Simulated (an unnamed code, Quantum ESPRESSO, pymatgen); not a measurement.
## Which functional reproduces the cell of ZnF2?

The experiment: a structure determination of ZnF2 (doi:10.1107/S0108768100017353, 2001; from the Crystallography Open Database) gives coordinates of symmetry P4_2/mnm and, in the standard setting, a = 4.7038 Å, c = 3.1336 Å, at 293 K. Of 2 other database entries left by a screen for date, conditions and known doubts (one for each paper, copies merged, outliers from papers on other subjects dropped), 2 agree within 0.3 % on the edges; their volumes differ by 0.0 to +0.1 %. The calculations give a static lattice, without the thermal and zero-point expansion that the measured cell holds, so a cell somewhat smaller than measured can be the better one. How near does each level of theory come, and at what cost?

Method: plane-wave DFT, scalar-relativistic, without spin-orbit coupling; levels PBE, LDA, PBEsol, RPBE, r2SCAN, PBE-D3(BJ) and r2SCAN+rVV10, program as each step says, in the unnamed code.

## 1. Set-up

Symmetry: P4_2/mnm, No. 136, tetragonal system. The conventional cell has a = 4.704 Å, b = 4.704 Å, c = 3.134 Å, α = 90.00°, β = 90.00°, γ = 90.00°. Zn has 6 F at 2.02 to 2.04 Å nearest. F has 3 Zn at 2.02 to 2.04 Å nearest. Farther neighbours and most contacts between anions are not listed.

## 2. PBE, the base run

The work starts with PBE at the base settings of this series. The cutoff is 420 eV.

input.yaml

```yaml
crystal:
  lattice:
    - [4.7038, 0.0, 0.0]
    - [0.0, 4.7038, 0.0]
    - [0.0, 0.0, 3.1336]
  atoms:
    - { symbol: Zn, position: [0.0, 0.0, 0.0] }
    - { symbol: Zn, position: [0.5, 0.5, 0.5] }
    - { symbol: F, position: [0.3035, 0.3035, 0.0] }
    - { symbol: F, position: [0.1965, 0.8035, 0.5] }
    - { symbol: F, position: [0.6965, 0.6965, 0.0] }
    - { symbol: F, position: [0.8035, 0.1965, 0.5] }
kpoints:
  mp_grid: { grid: [6, 6, 9] }
scf:
  occupations: { method: fermi_dirac, width: 0.05 }
hamiltonian:
  xc: pbe
  pseudopotentials: { kind: paw, paw: { folder: soft_1 } }
relax:
  f_tol: 0.01
  max_steps: 60
  cell: { stress_tol: 0.02 }
output:
  forces: true
  stress: true
  write_density: true
  write_potential: true
  elf: true
  volumetric_format: npy
```

Started as:

```
> dft run input.yaml --threads 4 --pin off --max-ram 10240MiB --backend cpu --events-out ev --progress --plain --runs-dir out
```

Numbers of over 12 decimals in the logs are rounded to 6 here.

The program printed:

```text
Engine: dft, aarch64-unknown-linux-gnu
Pseudopotentials: kind: paw
Pseudopotential: Zn, paw, valence charge 12, recommended cutoff 420 eV (normal), soft_1/Zn.paw
Pseudopotential: F, paw, valence charge 7, recommended cutoff 420 eV (normal), soft_1/F.paw
Functional definition: PBE
  parameter kappa = 0.804
  parameter beta = 0.066725
  exchange = pbe_x(kappa = kappa, mu = beta*pi^2/3)
  correlation = pbe_c(beta = beta)
Crystal: 6 atoms, lattice volume = 69.333 Å³
Basis set: ecut = 420 eV, 1379 PW (Γ), exchange–correlation on 64×64×48 points (8 copies of the dense FFT grid, shifted against one another)
Bands: 32, of which v1, the nominal top of the filled ones, is band 26 counted from 1 (25 counted from 0)
Symmetry: 16 space group operations
Space group: P42/mnm (ITA 136), of the structure as read, at distance tolerance 4.1e-5 Å
k-points: 50 of 324
Non-local potential: Zn, projectors of the file, l = 0: 2, l = 1: 2, l = 2: 3, l = 3: 1
Non-local potential: F, projectors of the file, l = 0: 2, l = 1: 2, l = 2: 1
PAW form: soft (Blöchl's): semilocal exchange-correlation on the pseudo side does not see the compensation charge
PAW one-centre angular grid: Zn, 590 points (default); XC on 64 Gauss nodes
PAW one-centre angular grid: F, 110 points (default); XC on 64 Gauss nodes
Initial density: superposition of atomic densities (chi_scale 0.1, normalization cell, long waves kept (reshape's long-wave potential 0.02 eV rms))
Initial wavefunctions: pseudopotential atomic-orbital guess
Functional: x = pbe(κ = 0.804, μ = 0.219515), c = pbe(β = 0.066725)
SCF iter   1: F=—  HF=-9880.580759 eV  |F-HF|=—  |Δ(HF+E_count)|=         —  Δρ=2.00e-1  dr2=1.70e1  ethr=3.10e-3  ⟨swp⟩=6.0  Hψ=6977  notcnv=0
preconditioner: auto → Resta (q_TF=auto, 2.601 Å⁻¹)  ε∞=4.3  [insulator: Δε(μ)=2.747 eV  Ē_g=17.804 eV  σ=0.050 eV  W_gap=1.00  n_scr=18 (ndim 8)  ℏωp=32.2 eV  f_vac=0.067  D(μ)=0.00/eV (n_scr^D=0)  ε∞_Penn≈4.3]
SCF iter   2: F=—  HF=-9874.798163 eV  |F-HF|=—  |Δ(HF+E_count)|=    5.78e0  Δρ=4.19e-2  dr2=9.37e-1  ethr=3.10e-3  ⟨swp⟩=3.0  Hψ=4486  notcnv=0  defer=90
SCF iter   3: F=—  HF=-9874.209438 eV  |F-HF|=—  |Δ(HF+E_count)|=   5.89e-1  Δρ=2.49e-2  dr2=4.23e-1  ethr=1.80e-3  ⟨swp⟩=2.0  Hψ=3303  notcnv=0  defer=91
SCF iter   4: F=—  HF=-9874.113161 eV  |F-HF|=—  |Δ(HF+E_count)|=   9.63e-2  Δρ=1.17e-2  dr2=3.21e-2  ethr=8.13e-4  ⟨swp⟩=3.0  Hψ=3052  notcnv=0  defer=91
SCF iter   5: F=—  HF=-9874.154198 eV  |F-HF|=—  |Δ(HF+E_count)|=   4.10e-2  Δρ=7.37e-3  dr2=2.35e-2  ethr=6.17e-5  ⟨swp⟩=2.0  Hψ=3309  notcnv=0  defer=91
SCF iter   6: F=—  HF=-9874.146159 eV  |F-HF|=—  |Δ(HF+E_count)|=   8.04e-3  Δρ=2.23e-3  dr2=2.02e-3  ethr=4.53e-5  ⟨swp⟩=2.0  Hψ=2832  notcnv=0  defer=91
SCF iter   7: F=—  HF=-9874.145986 eV  |F-HF|=—  |Δ(HF+E_count)|=   1.73e-4  Δρ=5.48e-4  dr2=1.18e-4  ethr=3.88e-6  ⟨swp⟩=2.0  Hψ=2607  notcnv=0  defer=91
SCF iter   8: F=—  HF=-9874.146028 eV  |F-HF|=—  |Δ(HF+E_count)|=   4.25e-5  Δρ=9.47e-5  dr2=4.09e-6  ethr=2.27e-7  ⟨swp⟩=2.0  Hψ=2604  notcnv=0  defer=91
SCF iter   9: F=—  HF=-9874.145995 eV  |F-HF|=—  |Δ(HF+E_count)|=   3.33e-5  Δρ=2.14e-5  dr2=1.81e-7  ethr=7.86e-9  ⟨swp⟩=2.0  Hψ=2494  notcnv=0  defer=91
SCF iter  10: F=-9874.145995 eV  HF=-9874.145995 eV  |F-HF|=2.16e-9  |Δ(HF+E_count)|=   6.23e-8  Δρ=1.55e-6  dr2=1.17e-9  ethr=1.92e-10  ⟨swp⟩=8.4  Hψ=10333  notcnv=0
SCF 1 converged in 10 iterations: F = -9874.145995 eV  dr2 = 1.17e-9
  greatest PAW one-centre occupation: 0.995 electrons in one spin orbital (limit 2), on the Zn atom at site 0 (counted from 0), in its partial waves of l = 2
relax step   1: F+E_penalty+E_count = -9874.14599488 eV  Δ(F+E_penalty+E_count) = +0.000e0 eV  max|allowed force component| = 3.007e-2 eV/Å  Δτ_max = 0.0000 Å  P = +6.097 GPa  Ω = 69.333 Å³  (10 SCF iters, dr2 threshold 1.00e-7 eV, accepted)
[... from here on, the SCF cycles and remarks between the steps are left out ...]
relax step   2: F+E_penalty+E_count = -9874.18842190 eV  Δ(F+E_penalty+E_count) = -4.243e-2 eV  max|allowed force component| = 4.533e-4 eV/Å  Δτ_max = 0.0006 Å  P = +2.889 GPa  Ω = 71.081 Å³  energy of the carried Pulay correction = -5.992e-3 eV  (7 SCF iters, dr2 threshold 6.00e-7 eV, accepted)
relax step   3: F+E_penalty+E_count = -9874.19861185 eV  Δ(F+E_penalty+E_count) = -1.019e-2 eV  max|allowed force component| = 1.532e-2 eV/Å  Δτ_max = 0.0018 Å  P = +0.184 GPa  Ω = 72.746 Å³  energy of the carried Pulay correction = -1.156e-2 eV  (6 SCF iters, dr2 threshold 6.00e-7 eV, accepted)
relax step   4: F+E_penalty+E_count = -9874.19835941 eV  Δ(F+E_penalty+E_count) = +2.524e-4 eV  max|allowed force component| = 8.013e-4 eV/Å  Δτ_max = 0.0039 Å  P = +0.000 GPa  Ω = 72.903 Å³  energy of the carried Pulay correction = -1.208e-2 eV  (5 SCF iters, dr2 threshold 1.30e-7 eV, accepted)
relax step   5: F+E_penalty+E_count = -9874.19836027 eV  Δ(F+E_penalty+E_count) = -8.579e-7 eV  max|allowed force component| = 2.578e-4 eV/Å  Δτ_max = 0.0001 Å  P = +0.000 GPa  Ω = 72.914 Å³  energy of the carried Pulay correction = -1.212e-2 eV  (4 SCF iters, dr2 threshold 2.37e-8 eV, accepted)
relax step   6: F+E_penalty+E_count = -9874.19834539 eV  Δ(F+E_penalty+E_count) = +1.488e-5 eV  max|allowed force component| = 9.656e-6 eV/Å  Δτ_max = 0.0000 Å  P = -0.000 GPa  Ω = 72.920 Å³  energy of the carried Pulay correction = -1.214e-2 eV  (5 SCF iters, dr2 threshold 3.03e-9 eV, accepted)
relax step   7: F+E_penalty+E_count = -9874.21400111 eV  Δ(F+E_penalty+E_count) = -1.566e-2 eV  max|allowed force component| = 2.036e-4 eV/Å  Δτ_max = 0.0000 Å  P = +0.347 GPa  Ω = 72.920 Å³  stress off target by 3.71e-1 GPa  SCF on the basis re-selected at this cell (its energy is not comparable with the rows above)  (8 SCF iters)
relax step   8: F+E_penalty+E_count = -9874.21353213 eV  Δ(F+E_penalty+E_count) = +4.690e-4 eV  max|allowed force component| = 9.949e-4 eV/Å  Δτ_max = 0.0011 Å  P = +0.057 GPa  Ω = 73.150 Å³  energy of the carried Pulay correction = -7.755e-4 eV  (5 SCF iters, dr2 threshold 3.44e-7 eV, accepted)
relax step   9: F+E_penalty+E_count = -9874.21340198 eV  Δ(F+E_penalty+E_count) = +1.301e-4 eV  max|allowed force component| = 1.172e-4 eV/Å  Δτ_max = 0.0001 Å  P = -0.001 GPa  Ω = 73.191 Å³  energy of the carried Pulay correction = -9.129e-4 eV  (5 SCF iters, dr2 threshold 8.07e-9 eV, accepted)
relax step  10: F+E_penalty+E_count = -9874.21438195 eV  Δ(F+E_penalty+E_count) = -9.800e-4 eV  max|allowed force component| = 1.287e-4 eV/Å  Δτ_max = 0.0000 Å  P = +0.007 GPa  Ω = 73.191 Å³  stress off target by 1.12e-2 GPa  SCF on the basis re-selected at this cell (its energy is not comparable with the rows above)  (7 SCF iters)
basis re-selected at this cell: Δ(F+E_penalty+E_count) = -9.800e-4 eV, ΔP = +0.008 GPa vs the last step (what re-selecting the basis moved, of the pressure what is left beyond the Pulay correction that the steps carried, after the strain that the cell walked since its last selection, with what the two solves' SCF thresholds leave and, on support functions, any second-order correction that the steps lacked; it is no m [...]
SCF converged after 7 iterations
Free energy (F): -9874.214382 eV
Harris-Foulkes:  -9874.214382 eV  (|F-HF|=3.64e-12)
Internal energy: -9874.214382 eV  (E = F + TS)
E sigma→0 (E₀):  -9874.214382 eV
Fermi energy:    4.735901 eV
--- Per-component energies (eV) ---
  E_band       = -132.565797
  E_kinetic    = 1078.238626
  E_local      = -6341.982630  (includes V_loc(G=0)·N_el)
  E_nonlocal   = 2008.805405
  E_hartree    = 2381.060026
  E_xc         = -460.308700
  E_vxc        = -491.077350  (∫ρ·V_xc dr)
  E_paw        = -4626.237518  (= ΣΔE_a)
  E_vpaw       = -1148.672022  (= ΣTr[D̂ρ^β])
  E_aug_tail   = 0.002158  (compensation charges beyond the density's cutoff)
  E_ewald      = -3913.791749
  E_smearing   = -0.000000  (= −TS)
  E_closure    = 0.000000  (closes the sum)
  Σ components = -9874.214382   (vs F -9874.214382, Δ=0.00e0)
--- Forces (eV/Å), atoms counted from 1 ---
  atom   1  Zn     0.00000000     0.00000000     0.00000000
  atom   2  Zn     0.00000000     0.00000000     0.00000000
  atom   3  F      0.00012866     0.00012866     0.00000000
  atom   4  F     -0.00012866     0.00012866     0.00000000
  atom   5  F     -0.00012866    -0.00012866     0.00000000
  atom   6  F      0.00012866    -0.00012866     0.00000000
  max |Σ_I F_I| component: 8.67e-19 eV/Å
--- Stress (GPa, compression-positive) ---
        0.011213       0.000000       0.000000
        0.000000       0.011213       0.000000
        0.000000       0.000000      -0.002166
  P = ⅓ Tr σ = 0.0068 GPa (0.068 kbar)
--- Band table (eV; the first three rows and the last of 50) ---
  k-point 0: bands = [... 22 lower, 2.0232, 2.6522, 2.6522, 2.8766, 6.4008, 11.9616, 12.6036, 12.6036, ... 2 higher]
  k-point 1: bands = [... 22 lower, 1.9710, 2.5062, 2.5062, 2.7879, 6.8241, 12.0259, 12.9267, 12.9267, ... 2 higher]
  k-point 2: bands = [... 22 lower, 1.8292, 2.2140, 2.2140, 2.5278, 7.8520, 12.1242, 13.7659, 13.7659, ... 2 higher]
  k-point 49: bands = [... 22 lower, 1.9056, 1.9056, 2.1276, 2.1276, 10.7941, 10.7941, 14.2578, 14.2578, ... 2 higher]
--- Relaxed structure (8 steps of the walk, 8 accepted, 2 SCFs on fresh bases) ---
  F+E_penalty+E_count = -9874.21438195 eV   max|allowed force component| = 1.287e-4 eV/Å   (the final SCF, on the basis selected at the relaxed cell)
  cell:  # Å, volume = 73.1909 Å³
    - [4.801253, 0, 0.0]
    - [0, 4.801253, 0.0]
    - [0.0, 0.0, 3.175030]
  atoms:
    - { symbol: Zn, position: [0, 0, 0.0] }
    - { symbol: Zn, position: [0.5, 0.5, 0.500000] }
    - { symbol: F, position: [0.304404, 0.304404, 0.0] }
    - { symbol: F, position: [0.195596, 0.804404, 0.500000] }
    - { symbol: F, position: [0.695596, 0.695596, 0.0] }
    - { symbol: F, position: [0.804404, 0.195596, 0.500000] }
```

Elapsed: 17 s, on 4 threads of Arm Neoverse V2, shared host; peak memory 0.42 GiB.

The steps of the relaxation:

| step | energy less that of the first step (eV) | largest force component (eV/Å) | pressure (GPa) | volume (Å³) |
| --- | --- | --- | --- | --- |
| 1 | 0.0000 | 0.0301 | 6.10 | 69.33 |
| 2 | -0.0424 | 0.0005 | 2.89 | 71.08 |
| 3 | -0.0526 | 0.0153 | 0.18 | 72.75 |
| 4 | -0.0524 | 0.0008 | 0.00 | 72.90 |
| 5 | -0.0524 | 0.0003 | 0.00 | 72.91 |
| 6 | -0.0523 | 0.0000 | 0.00 | 72.92 |
| 7* | -0.0680 | 0.0002 | 0.35 | 72.92 |
| 8 | -0.0675 | 0.0010 | 0.06 | 73.15 |
| 9 | -0.0674 | 0.0001 | 0.00 | 73.19 |
| 10* | -0.0684 | 0.0001 | 0.01 | 73.19 |

Relaxation steps marked * repeat the geometry before them on a plane-wave basis chosen anew for their cell, so energy and pressure can jump there.

Forces are held to the 16 operations that the run works with; a distortion that breaks them can't arise in this run.

| conventional cell, symmetrised | before | after | change |
| --- | --- | --- | --- |
| a (Å) | 4.704 | 4.801 | +2.1 % |
| b (Å) | 4.704 | 4.801 | +2.1 % |
| c (Å) | 3.134 | 3.175 | +1.3 % |
| volume (Å³/atom) | 11.56 | 12.20 | +5.6 % |

Final coordinates:

```
Zn F
1.0
     4.80125    0.00000    0.00000
     0.00000    4.80125    0.00000
     0.00000    0.00000    3.17503
Zn F
2 4
Direct
  0.00000 0.00000 0.00000
  0.50000 0.50000 0.50000
  0.30440 0.30440 0.00000
  0.19560 0.80440 0.50000
  0.69560 0.69560 0.00000
  0.80440 0.19560 0.50000
```

Conventional cell: a = 4.8012 Å (+2.07 %), c = 3.1750 Å (+1.32 %); volume 12.198 Å³ an atom.

PBE: volume error +5.6 %.

Valence density in the ab plane at fractional z = 0.000, with atoms of Zn and F within 0.2 Å of it. It is the smooth field of the valence electrons, not physical close to the nuclei.

Ten steps, logarithmic in the rise over the least value, from '0' (0 e/Å³) to '9' (34 e/Å³), each cell a mean:
```
86200000000137
32100000122123
10000001355311
00000002577520
00000001466410
00000000233200
00012110011000
00245420000000
01367631000000
01357631000000
21234310000011
64211000000025
97200000000148
```
Columns run along a (4.8 Å), rows up along b (4.8 Å). Atoms in or near the plane, at fractional coordinates: Zn at (0.00, 0.00), F at (0.30, 0.30), F at (0.70, 0.70).

ELF in the ab plane at fractional z = 0.000, with atoms of Zn and F within 0.2 Å of it. It is the smooth field of the valence electrons, not physical close to the nuclei.

Ten even steps from '_' (0.00) to '@' (0.80), each cell a mean:
```
____....________..::......__
......________--##%%##--....
....________..**@@@@@@%%--..
____________::##@@####@@##..
____________..++@@%%@@@@##::
______..::..__::**@@@@%%++..
__..==####++::__..====--..__
__==%%@@@@@@**::____________
__==@@@@##%%@@==____________
__::%%@@%%@@@@++____________
....--%%@@@@##--________....
____..::++++--________....__
____....______________..____
```
Columns run along a (4.8 Å), rows up along b (4.8 Å). Atoms in or near the plane, at fractional coordinates: Zn at (0.00, 0.00), F at (0.30, 0.30), F at (0.70, 0.70).

## 3. LDA

LDA binds too strongly as a rule, so it should give a small cell.

input.yaml, as its differences from that of step 2:

```diff
@@ -17,4 +17,4 @@
 hamiltonian:
-  xc: pbe
-  pseudopotentials: { kind: paw, paw: { folder: soft_1 } }
+  xc: lda
+  pseudopotentials: { kind: paw, paw: { folder: soft_1 }, xc_functional: pbe }
 relax:
@@ -26,5 +26 @@
   stress: true
-  write_density: true
-  write_potential: true
-  elf: true
-  volumetric_format: npy
```

The program printed:

```text
[...]
Crystal: 6 atoms, lattice volume = 69.333 Å³
Basis set: ecut = 420 eV, 1379 PW (Γ)
Bands: 32, of which v1, the nominal top of the filled ones, is band 26 counted from 1 (25 counted from 0)
Symmetry: 16 space group operations
[...]
k-points: 50 of 324
[...]
cell:  # Å, volume = 66.2132 Å³
    - [4.630764, 0, 0.0]
    - [0.0, 4.630764, 0.0]
    - [0.0, 0.0, 3.087731]
  atoms:
    - { symbol: Zn, position: [0, 0, 0.0] }
    - { symbol: Zn, position: [0.5, 0.5, 0.500000] }
    - { symbol: F, position: [0.303287, 0.303287, 0.0] }
    - { symbol: F, position: [0.196713, 0.803287, 0.500000] }
    - { symbol: F, position: [0.696713, 0.696713, 0.0] }
    - { symbol: F, position: [0.803287, 0.196713, 0.500000] }
[key lines of the parts left out:]
SCF converged after 6 iterations
Free energy (F): -9670.300409 eV
Fermi energy:    5.774887 eV
P = ⅓ Tr σ = -0.0117 GPa (-0.117 kbar)
```

It took 9.8 s on 4 threads; peak memory 0.41 GiB; 37 s of CPU time.

The PAW files were generated with PBE; the program regenerates their frozen core and local potential for this functional.

Conventional cell: a = 4.6308 Å (-1.55 %), c = 3.0877 Å (-1.46 %); volume 11.036 Å³ an atom.

LDA: volume error -4.5 %, against +5.6 % for PBE; the edges move by 3.55 % at most.

## 4. PBEsol

PBEsol weakens the gradient correction of PBE to suit densely packed solids, so it should fall between LDA and PBE.

input.yaml, as its differences from that of step 3:

```diff
@@ -17,3 +17,3 @@
 hamiltonian:
-  xc: lda
+  xc: pbesol
   pseudopotentials: { kind: paw, paw: { folder: soft_1 }, xc_functional: pbe }
```

The program printed:

```text
[...]
Crystal: 6 atoms, lattice volume = 69.333 Å³
Basis set: ecut = 420 eV, 1379 PW (Γ), exchange–correlation on 64×64×48 points (8 copies of the dense FFT grid, shifted against one another)
Bands: 32, of which v1, the nominal top of the filled ones, is band 26 counted from 1 (25 counted from 0)
Symmetry: 16 space group operations
[...]
k-points: 50 of 324
[...]
cell:  # Å, volume = 69.6711 Å³
    - [4.718667, 0, 0.0]
    - [0, 4.718667, 0.0]
    - [0.0, 0.0, 3.129062]
  atoms:
    - { symbol: Zn, position: [0, 0, 0.0] }
    - { symbol: Zn, position: [0.5, 0.5, 0.500000] }
    - { symbol: F, position: [0.303869, 0.303869, 0.0] }
    - { symbol: F, position: [0.196131, 0.803869, 0.500000] }
    - { symbol: F, position: [0.696131, 0.696131, 0.0] }
    - { symbol: F, position: [0.803869, 0.196131, 0.500000] }
[key lines of the parts left out:]
SCF converged after 6 iterations
Free energy (F): -9766.177362 eV
Fermi energy:    5.313339 eV
P = ⅓ Tr σ = 0.0028 GPa (0.028 kbar)
```

Run time: 11 s. Hardware: 4 threads; peak memory 0.41 GiB; 41 s of CPU time.

Conventional cell: a = 4.7187 Å (+0.32 %), c = 3.1291 Å (-0.14 %); volume 11.612 Å³ an atom.

PBEsol: volume error +0.5 %, against +5.6 % for PBE; the edges move by 1.72 % at most.

## 5. RPBE

RPBE strengthens the exchange enhancement, which loosens bonds further than PBE does.

input.yaml, as its differences from that of step 4:

```diff
@@ -17,4 +17,4 @@
 hamiltonian:
-  xc: pbesol
-  pseudopotentials: { kind: paw, paw: { folder: soft_1 }, xc_functional: pbe }
+  xc: rpbe
+  pseudopotentials: { kind: paw, paw: { folder: soft_1 } }
 relax:
```

The program printed:

```text
[...]
Crystal: 6 atoms, lattice volume = 69.333 Å³
Basis set: ecut = 420 eV, 1379 PW (Γ), exchange–correlation on 64×64×48 points (8 copies of the dense FFT grid, shifted against one another)
Bands: 32, of which v1, the nominal top of the filled ones, is band 26 counted from 1 (25 counted from 0)
Symmetry: 16 space group operations
[...]
k-points: 50 of 324
[...]
cell:  # Å, volume = 76.9439 Å³
    - [4.897785, 0, 0.0]
    - [0, 4.897785, 0.0]
    - [0.0, 0.0, 3.207558]
  atoms:
    - { symbol: Zn, position: [0, 0, 0.0] }
    - { symbol: Zn, position: [0.5, 0.5, 0.5] }
    - { symbol: F, position: [0.305778, 0.305778, 0.0] }
    - { symbol: F, position: [0.194222, 0.805778, 0.5] }
    - { symbol: F, position: [0.694222, 0.694222, 0.0] }
    - { symbol: F, position: [0.805778, 0.194222, 0.5] }
[key lines of the parts left out:]
SCF converged after 8 iterations
Free energy (F): -9893.317336 eV
Fermi energy:    4.302670 eV
P = ⅓ Tr σ = 0.0001 GPa (0.001 kbar)
```

It took 16 s on 4 threads; peak memory 0.42 GiB; 58 s of CPU time.

Conventional cell: a = 4.8978 Å (+4.12 %), c = 3.2076 Å (+2.36 %); volume 12.824 Å³ an atom.

RPBE: volume error +11.0 %, against +5.6 % for PBE; the edges move by 2.01 % at most.

(Continued in part 2 of 2.)

[Logs are printed without paths, hosts, clocks, repeated set-up lines and the standing remarks that a program may print on its own settings, such as how far it seeks lower states.]

[Hosts, paths, dates, database ids (printed as entryN), source tags and the programs' standing remarks are cut or masked in the printed files.]

[Quantum ESPRESSO's closing line is left out.]

[This study's Quantum ESPRESSO runs used version 7.5.]
